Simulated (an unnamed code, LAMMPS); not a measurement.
# Structural relaxation of glassy 96B2O3-4CaO (mol %) (117 atoms)

Aim: bring glassy 96B2O3-4CaO (mol %) (117 atoms) to a nearby minimum of the energy and see what moves.

Main program and level: unnamed code; Kohn-Sham DFT, PBE, PAW (set soft_2), plane waves.

### 1. Starting point

The cell holds 117 atoms: 46 B, 1 Ca and 70 O. Cell: a = 10.931 Å, b = 10.931 Å, c = 10.931 Å, α = 90.0°, β = 90.0°, γ = 90.0°. 117 atoms (46 B, 1 Ca, 70 O) placed at random at 1.97 g/cm³, melted at 3000 K for 20 ps at fixed volume with the Buckingham and Coulomb pair potential of Guillot and Sator (Geochim. Cosmochim. Acta 71, 1249 (2007)) with the boron terms of Wang et al. (J. Non-Cryst. Solids 498, 294 (2018)). Quenched from 3000 K to 300 K at 300 K/ps and fixed volume, held 10 ps at zero pressure, then minimised at fixed cell.

Limits known from the start: The quench rate of 300 K/ps is orders of magnitude faster than experiment, which tends to freeze in extra defects. The network of bonds at the start is that of the classical potential that made the cell. Only the Γ point is sampled, in a cell whose shortest periodic width is 11 Å.

### 2. How the cell was made

A classical potential supplies the starting structure, since it reaches far longer times than DFT.

This step: classical MD, Buckingham and Coulomb pair potential of Guillot and Sator (Geochim. Cosmochim. Acta 71, 1249 (2007)) with the boron terms of Wang et al. (J. Non-Cryst. Solids 498, 294 (2018)) (LAMMPS 22 Jul 2025 - Update 4).

Contents of in.lmp:

```
# melt-quench of B46Ca1O70
units metal
atom_style charge
boundary p p p
region box block 0 11.1882 0 11.1882 0 11.1882
create_box 3 box
mass 1 10.8100   # B
mass 2 40.0780   # Ca
mass 3 15.9990   # O
create_atoms 1 random 46 714032 NULL overlap 1.5 maxtry 2000
create_atoms 2 random 1 714039 NULL overlap 1.5 maxtry 2000
create_atoms 3 random 70 714046 NULL overlap 1.5 maxtry 2000
pair_style buck/coul/long 9.0
pair_coeff * * 0.0 1.0 0.0
pair_coeff 1 3 206941.81 0.124 35.0018   # B-O
pair_coeff 2 3 155667.70 0.178 42.2597   # Ca-O
pair_coeff 3 3 9022.79 0.265 85.0921   # O-O
pair_coeff 1 1 484.40 0.35 0.0   # B-B
set type 1 charge 1.4175
set type 2 charge 0.945
set type 3 charge -0.945
kspace_style pppm 1.0e-4
neigh_modify delay 0 every 1 check yes
thermo_style custom step time temp pe press density
thermo_modify norm yes
timestep 0.001
thermo 100
min_style cg
minimize 1e-4 1e-4 200 2000
reset_timestep 0
velocity all create 3000 714033 mom yes dist gaussian
fix lim all nve/limit 0.05
fix lan all langevin 3000 3000 0.1 714034 zero yes
thermo 500
# [... 11 lines left out ...]
thermo 3333
fix md all npt temp 300 300 0.1 iso 0 0 1
run 10000 post no
unfix md
thermo 100
min_style cg
minimize 0 1e-3 2000 20000
write_dump all custom glass.dump id type xs ys zs modify sort id
```

Run with:

```
lmp -in in.lmp -log none -nocite
```

Numbers of over 12 decimals in the logs are rounded to 6 here.

The program printed:

```text
LAMMPS (22 Jul 2025 - Update 4)
Created orthogonal box = (0 0 0) to (11.1882 11.1882 11.1882)
Created 46 atoms
Created 1 atoms
Created 70 atoms
PPPM initialization ...
  G vector (1/distance) = 0.32344326
  grid = 9 9 9
  estimated relative force accuracy = 7.5586921e-05
   Step          Time           Temp          PotEng         Press         Density
         0   0              0              1.373413       1411970.7      1.9649936
       100   0.1            0             -11.450957     -28704.97       1.9649936
       127   0.127          0             -11.527795     -17627.161      1.9649936
Loop on 1 MPI rank(s) for 127 steps with 117 atoms
Minimization stats:
  Stopping criterion = energy tolerance
  Energy initial, next-to-last, final =
      1.37341299656232  -11.5266617838152  -11.5277947761809
  Force two-norm initial, final = 487.81988 4.8592548
  Iterations, force evaluations = 127 215
   Step          Time           Temp          PotEng         Press         Density
         0   0              3000          -11.527795      16679.805      1.9649936
       500   0.5            2729.4858     -11.181917     -36574.427      1.9649936
      1000   1              2709.923      -11.308909     -7308.8111      1.9649936
Loop on 1 MPI rank(s) for 1000 steps with 117 atoms
[... 2 lines left out ...]
      3333   3.333          2938.5876     -11.243389     -32506.444      1.9649936
      6666   6.666          2728.2214     -11.304245     -56983.371      1.9649936
      9999   9.999          3065.8551     -11.33816       48917.462      1.9649936
     13332   13.332         3065.0452     -11.336431      92597.433      1.9649936
     16665   16.665         3000.0338     -11.350272      2422.6168      1.9649936
[... 2 lines left out ...]
Loop on 1 MPI rank(s) for 20000 steps with 117 atoms
   Step          Time           Temp          PotEng         Press         Density
[... 12 lines left out ...]
Loop on 1 MPI rank(s) for 9000 steps with 117 atoms
   Step          Time           Temp          PotEng         Press         Density
[... 4 lines left out ...]
     40000   40             278.54002     -11.735737      11364.105      2.1069363
Loop on 1 MPI rank(s) for 10000 steps with 117 atoms
   Step          Time           Temp          PotEng         Press         Density
     40000   40             278.54002     -11.735733      11366.958      2.1069363
     40100   40.1           278.54002     -11.780118      9941.8145      2.1069363
     40116   40.116         278.54002     -11.78024       9257.2498      2.1069363
Loop on 1 MPI rank(s) for 116 steps with 117 atoms
Minimization stats:
  Stopping criterion = linesearch alpha is zero
  Energy initial, next-to-last, final =
     -11.7357325717366  -11.7802398251923  -11.7802398251923
  Force two-norm initial, final = 24.229406 0.26276767
  Iterations, force evaluations = 116 261
```

### 3. Single point at the start

A single point comes first, to see the forces before anything moves.

Contents of input.yaml:

```yaml
crystal:
  lattice:
    - [10.93109, 0.0, 0.0]
    - [0.0, 10.93109, 0.0]
    - [0.0, 0.0, 10.93109]
  atoms:
    - { symbol: B, position: [0.35714, 0.08333, 0.84028] }
    - { symbol: B, position: [0.06563, 0.01416, 0.65592] }
    - { symbol: B, position: [0.30868, 0.27044, 0.42863] }
    - { symbol: B, position: [0.86596, 0.33179, 0.59412] }
    - { symbol: B, position: [0.53984, 0.27985, 0.15301] }
    - { symbol: B, position: [0.29193, 0.33077, 0.15027] }
    - { symbol: B, position: [0.22225, 0.46284, 0.78319] }
    - { symbol: B, position: [0.58638, 0.60285, 0.58876] }
    - { symbol: B, position: [0.86072, 0.49956, 0.7901] }
    - { symbol: B, position: [0.65335, 0.64139, 0.81702] }
    - { symbol: B, position: [0.26117, 0.68598, 0.67203] }
    - { symbol: B, position: [0.70795, 0.80821, 0.37564] }
    - { symbol: B, position: [0.52223, 0.91389, 0.46876] }
    - { symbol: B, position: [0.37335, 0.90125, 0.67274] }
    - { symbol: B, position: [0.9451, 0.87203, 0.09264] }
    - { symbol: B, position: [0.02278, 0.23326, 0.07005] }
    - { symbol: B, position: [0.53407, 0.26363, 0.84721] }
    - { symbol: B, position: [0.7634, 0.03674, 0.04154] }
    - { symbol: B, position: [0.62601, 0.52465, 0.25707] }
    - { symbol: B, position: [0.14818, 0.91809, 0.29995] }
    - { symbol: B, position: [0.10792, 0.6231, 0.49974] }
    - { symbol: B, position: [0.12237, 0.09427, 0.88868] }
    - { symbol: B, position: [0.18492, 0.5466, 0.23224] }
    - { symbol: B, position: [0.09598, 0.39051, 0.59257] }
    - { symbol: B, position: [0.57235, 0.93377, 0.91992] }
    - { symbol: B, position: [0.42545, 0.07675, 0.31146] }
    - { symbol: B, position: [0.51911, 0.76912, 0.23964] }
    - { symbol: B, position: [0.95886, 0.63016, 0.14637] }
    - { symbol: B, position: [0.67235, 0.17742, 0.33867] }
    - { symbol: B, position: [0.39037, 0.8373, 0.03455] }
    - { symbol: B, position: [0.25426, 0.09704, 0.16926] }
    - { symbol: B, position: [0.14448, 0.79935, 0.99228] }
    - { symbol: B, position: [0.72172, 0.27112, 0.97134] }
    - { symbol: B, position: [0.45093, 0.47817, 0.43288] }
    - { symbol: B, position: [0.76308, 0.50666, 0.44499] }
    - { symbol: B, position: [0.31045, 0.73118, 0.33968] }
    - { symbol: B, position: [0.69958, 0.91844, 0.70668] }
    - { symbol: B, position: [0.91798, 0.16023, 0.28868] }
    - { symbol: B, position: [0.92608, 0.81744, 0.68301] }
    - { symbol: B, position: [0.95951, 0.79338, 0.38986] }
    - { symbol: B, position: [0.90232, 0.42996, 0.02858] }
    - { symbol: B, position: [0.39847, 0.44899, 0.92246] }
    - { symbol: B, position: [0.02832, 0.64674, 0.83632] }
    - { symbol: B, position: [0.71246, 0.13399, 0.57276] }
    - { symbol: B, position: [0.08816, 0.17411, 0.47298] }
    - { symbol: B, position: [0.54924, 0.59933, 0.02905] }
    - { symbol: Ca, position: [0.89049, 0.21348, 0.81292] }
    - { symbol: O, position: [0.09464, 0.49844, 0.52369] }
    - { symbol: O, position: [0.2657, 0.81304, 0.02693] }
    - { symbol: O, position: [0.99075, 0.1545, 0.39302] }
    - { symbol: O, position: [0.1831, 0.2578, 0.44806] }
    - { symbol: O, position: [0.49462, 0.98505, 0.36583] }
    - { symbol: O, position: [0.85445, 0.96042, 0.08752] }
    - { symbol: O, position: [0.07184, 0.05405, 0.77776] }
    - { symbol: O, position: [0.45018, 0.91182, 0.94971] }
    - { symbol: O, position: [0.60496, 0.56748, 0.13934] }
    - { symbol: O, position: [0.31648, 0.79345, 0.7107] }
    - { symbol: O, position: [0.58194, 0.21958, 0.25845] }
    - { symbol: O, position: [0.76659, 0.58259, 0.80998] }
    - { symbol: O, position: [0.65097, 0.1586, 0.46344] }
    - { symbol: O, position: [0.83293, 0.80032, 0.3895] }
    - { symbol: O, position: [0.27597, 0.42676, 0.89309] }
    - { symbol: O, position: [0.7378, 0.5209, 0.31974] }
    - { symbol: O, position: [0.03104, 0.88463, 0.3364] }
    - { symbol: O, position: [0.00665, 0.35856, 0.04784] }
    - { symbol: O, position: [0.69542, 0.02703, 0.63941] }
    - { symbol: O, position: [0.17083, 0.01706, 0.22319] }
    - { symbol: O, position: [0.24839, 0.08756, 0.90794] }
    - { symbol: O, position: [0.36811, 0.382, 0.44398] }
    - { symbol: O, position: [0.7904, 0.15354, 0.29616] }
    - { symbol: O, position: [0.17038, 0.38466, 0.69705] }
    - { symbol: O, position: [0.23498, 0.43736, 0.18988] }
    - { symbol: O, position: [0.66088, 0.24889, 0.85109] }
    - { symbol: O, position: [0.65169, 0.98567, 0.00538] }
    - { symbol: O, position: [0.11289, 0.08486, 0.56203] }
    - { symbol: O, position: [0.80193, 0.84169, 0.69968] }
    - { symbol: O, position: [0.41958, 0.321, 0.13909] }
    - { symbol: O, position: [0.37769, 0.06503, 0.19205] }
    [... 33 atom lines left out ...]
    - { symbol: O, position: [0.01686, 0.69265, 0.44415] }
    - { symbol: O, position: [0.80929, 0.37163, 0.96257] }
    - { symbol: O, position: [0.89038, 0.544, 0.08245] }
    - { symbol: O, position: [0.24421, 0.84028, 0.33292] }
    - { symbol: O, position: [0.48428, 0.38124, 0.85553] }
    - { symbol: O, position: [0.99871, 0.30807, 0.58412] }
kpoints:
  mp_grid: { grid: [1, 1, 1] }
hamiltonian:
  xc: pbe
scf:
  occupations: { method: gaussian, width: 0.05 }
output:
  forces: true
```

Run with:

```
dft run input.yaml --threads 4 --pin off --max-ram 8192MiB --backend cpu --events-out ev --progress --plain --runs-dir out
```

The program printed:

```text
Engine: dft, aarch64-unknown-linux-gnu
Pseudopotentials: kind: paw
Pseudopotential: B, paw, valence charge 3, recommended cutoff 420 eV (normal), B.paw
Pseudopotential: Ca, paw, valence charge 10, recommended cutoff 420 eV (normal), Ca.paw
Pseudopotential: O, paw, valence charge 6, recommended cutoff 420 eV (normal), O.paw
Functional definition: PBE
  parameter kappa = 0.804
  parameter beta = 0.066725
  exchange = pbe_x(kappa = kappa, mu = beta*pi^2/3)
  correlation = pbe_c(beta = beta)
Crystal: 117 atoms, lattice volume = 1306.142 Å³
Basis set: ecut = 420 eV, 25533 PW (Γ), exchange–correlation on 150×150×150 points (8 copies of the dense FFT grid, shifted against one another)
Bands: 401, of which v1, the nominal top of the filled ones, is band 284 counted from 1 (283 counted from 0)
Symmetry: 1 space group operations
Space group: P1 (ITA 1), of the structure as read, at distance tolerance 1.1e-4 Å
k-points: 1
Non-local potential: B, projectors of the file, l = 0: 2, l = 1: 2, l = 2: 1
Non-local potential: Ca, projectors of the file, l = 0: 3, l = 1: 2, l = 2: 2
Non-local potential: O, projectors of the file, l = 0: 2, l = 1: 2, l = 2: 1
PAW form: soft (Blöchl's): semilocal exchange-correlation on the pseudo side does not see the compensation charge
PAW one-centre angular grid: B, 110 points (default); XC on 64 Gauss nodes
PAW one-centre angular grid: Ca, 110 points (default); XC on 64 Gauss nodes
PAW one-centre angular grid: O, 110 points (default); XC on 64 Gauss nodes
Initial density: superposition of atomic densities (neutral atoms: chi_scale 0, normalization atom), corrected by the library's trained network
Initial wavefunctions: pseudopotential atomic-orbital guess
Functional: x = pbe(κ = 0.804, μ = 0.219515), c = pbe(β = 0.066725)
SCF iter   1: F=—  HF=-48797.741921 eV  |F-HF|=—  |Δ(HF+E_count)|=         —  Δρ=4.18e-3  dr2=1.92e-1  ethr=1.77e-3  ⟨swp⟩=8.0  Hψ=2111  notcnv=0  defer=34
preconditioner: auto → Resta (q_TF=auto, 2.375 Å⁻¹)  ε∞=3.1  [insulator: Δε(μ)=4.718 eV  Ē_g=16.697 eV  σ=0.050 eV  W_gap=1.00  n_scr=304 (ndim 8)  ℏωp=24.4 eV  f_vac=0.160  D(μ)=0.00/eV (n_scr^D=0)  ε∞_Penn≈3.1]
SCF iter   2: F=—  HF=-48797.742648 eV  |F-HF|=—  |Δ(HF+E_count)|=   7.27e-4  Δρ=1.99e-3  dr2=3.32e-2  ethr=3.38e-5  ⟨swp⟩=2.0  Hψ=751  notcnv=0  defer=103
SCF iter   3: F=—  HF=-48797.749936 eV  |F-HF|=—  |Δ(HF+E_count)|=   7.29e-3  Δρ=7.80e-4  dr2=8.19e-3  ethr=5.85e-6  ⟨swp⟩=2.0  Hψ=476  notcnv=0  defer=31
automatic band count: iteration 3 solves 329 bands in place of 401: the levels show a gap, and the empty bands left out lie too high to hold charge; the band table lists the bands solved (type scf.n_extra_bands for more)
SCF iter   4: F=—  HF=-48797.750506 eV  |F-HF|=—  |Δ(HF+E_count)|=   5.70e-4  Δρ=1.86e-4  dr2=5.18e-4  ethr=1.44e-6  ⟨swp⟩=2.0  Hψ=503  notcnv=0  defer=31
SCF iter   5: F=—  HF=-48797.750596 eV  |F-HF|=—  |Δ(HF+E_count)|=   9.00e-5  Δρ=9.91e-5  dr2=1.07e-4  ethr=9.12e-8  ⟨swp⟩=2.0  Hψ=568  notcnv=0  defer=31
SCF iter   6: F=—  HF=-48797.750616 eV  |F-HF|=—  |Δ(HF+E_count)|=   2.04e-5  Δρ=2.89e-5  dr2=1.01e-5  ethr=1.88e-8  ⟨swp⟩=2.0  Hψ=568  notcnv=0  defer=31
SCF iter   7: F=—  HF=-48797.748206 eV  |F-HF|=—  |Δ(HF+E_count)|=   2.41e-3  Δρ=1.25e-5  dr2=1.76e-6  ethr=1.78e-9  ⟨swp⟩=3.0  Hψ=614  notcnv=0  defer=36
SCF iter   8: F=—  HF=-48797.748207 eV  |F-HF|=—  |Δ(HF+E_count)|=   3.19e-7  Δρ=4.82e-6  dr2=2.46e-7  ethr=3.11e-10  ⟨swp⟩=2.0  Hψ=559  notcnv=0  defer=36
SCF iter   9: F=-48797.748207 eV  HF=-48797.748207 eV  |F-HF|=1.64e-8  |Δ(HF+E_count)|=   7.65e-8  Δρ=1.21e-6  dr2=2.09e-8  ethr=1.76e-11  ⟨swp⟩=5.0  Hψ=1064  notcnv=0
SCF 1 converged in 9 iterations: F = -48797.748207 eV  dr2 = 2.09e-8
  greatest PAW one-centre occupation: 0.995 electrons in one spin orbital (limit 2), on the Ca atom at site 46 (counted from 0), in its partial waves of l = 0
SCF converged after 9 iterations
Free energy (F): -48797.748207 eV
Harris-Foulkes:  -48797.748207 eV  (|F-HF|=1.64e-8)
Internal energy: -48797.748207 eV  (E = F + TS)
E sigma→0 (E₀):  -48797.748207 eV
Fermi energy:    4.404616 eV
--- Per-component energies (eV) ---
  E_band       = -3448.535656
  E_kinetic    = 14764.326849
  E_local      = -39417.310763  (includes V_loc(G=0)·N_el)
  E_nonlocal   = 3960.731634
  E_hartree    = 14197.820182
  E_xc         = -6685.289592
  E_vxc        = -8389.138609  (∫ρ·V_xc dr)
  E_paw        = -15603.709807  (= ΣΔE_a)
  E_vpaw       = -2762.968953  (= ΣTr[D̂ρ^β])
  E_aug_tail   = 0.179332  (compensation charges beyond the density's cutoff)
  E_ewald      = -20014.496041
  E_smearing   = -0.000000  (= −TS)
  E_closure    = -0.000000  (closes the sum)
  Σ components = -48797.748207   (vs F -48797.748207, Δ=0.00e0)
--- Forces (eV/Å), atoms counted from 1 ---
  atom   1  B      0.04921612     0.09808443    -1.46236616
  atom   2  B     -0.45051800    -0.11464073    -1.21073702
  atom   3  B      0.70227966    -0.78423238    -0.97001533
  atom   4  B     -0.47601384     2.33290306    -1.53431512
  atom   5  B      1.42860518    -0.22671511    -1.48126164
  atom   6  B      1.38173942    -0.23617055     1.36610459
  atom   7  B      1.02282982     0.63179912    -1.52759833
  atom   8  B      1.39716061    -1.73233598    -0.78061365
  atom   9  B     -1.11055296     0.95704272    -1.66111252
  atom  10  B      0.41598009    -2.35332007    -0.45651015
  atom  11  B     -0.91213149    -0.67951601    -0.79855137
  atom  12  B     -0.96813897     0.40660174    -0.03025794
  atom  13  B     -0.68053360     0.19153072    -0.21543356
  atom  14  B      0.04938106     0.20832927    -0.58837673
[...]
atom 116  O      0.36151528    -0.24253963     0.12024859
  atom 117  O      0.78647002    -0.68768796     0.23427149
  max |Σ_I F_I| component: 7.63e-5 eV/Å
```

Elapsed: 11 s, on 4 threads of Arm Neoverse V2, shared host; peak memory 1.7 GiB; 40 s of CPU time.

Reading the cycles: dr2 is the Hartree energy of the density residual (eV), the measure of convergence; HF is the Harris–Foulkes estimate of the energy, which meets the free energy F at convergence.

Read from the output:

```
free energy            : -48797.7482 eV
free energy per atom   : -417.0748 eV/atom
SCF cycles             : 9
r.m.s. force component : 0.7746 eV/Å
longest force          : 3.219 eV/Å
Fermi energy           : 4.405 eV
```

The r.m.s. force component of 0.77 eV/Å sets the starting point.

Neighbours are counted within 1.82 Å (O-B), 2.83 Å (O-Ca).

Length of the force by element and coordination:

```
element  coordination  atoms  mean length of the force (eV/Å)  spread  least   most
      B           all     46                             1.75   0.620  0.626   3.22
      B             3     44                             1.70   0.575  0.626   3.22
      B             4      2                             2.97   0.134   2.83   3.10
     Ca           all      1                            0.532       0  0.532  0.532
      O           all     70                            0.753   0.411  0.136   1.93
      O             2     63                            0.691   0.356  0.136   1.89
      O             3      7                             1.31   0.449  0.596   1.93
```

(Continued in part 2 of 3.)

[Logs are printed without paths, hosts, clocks, repeated set-up lines and the standing remarks that a program may print on its own settings, such as how far it seeks lower states.]

[Hosts, paths, dates, database ids (printed as entryN), source tags and the programs' standing remarks are cut or masked in the printed files.]
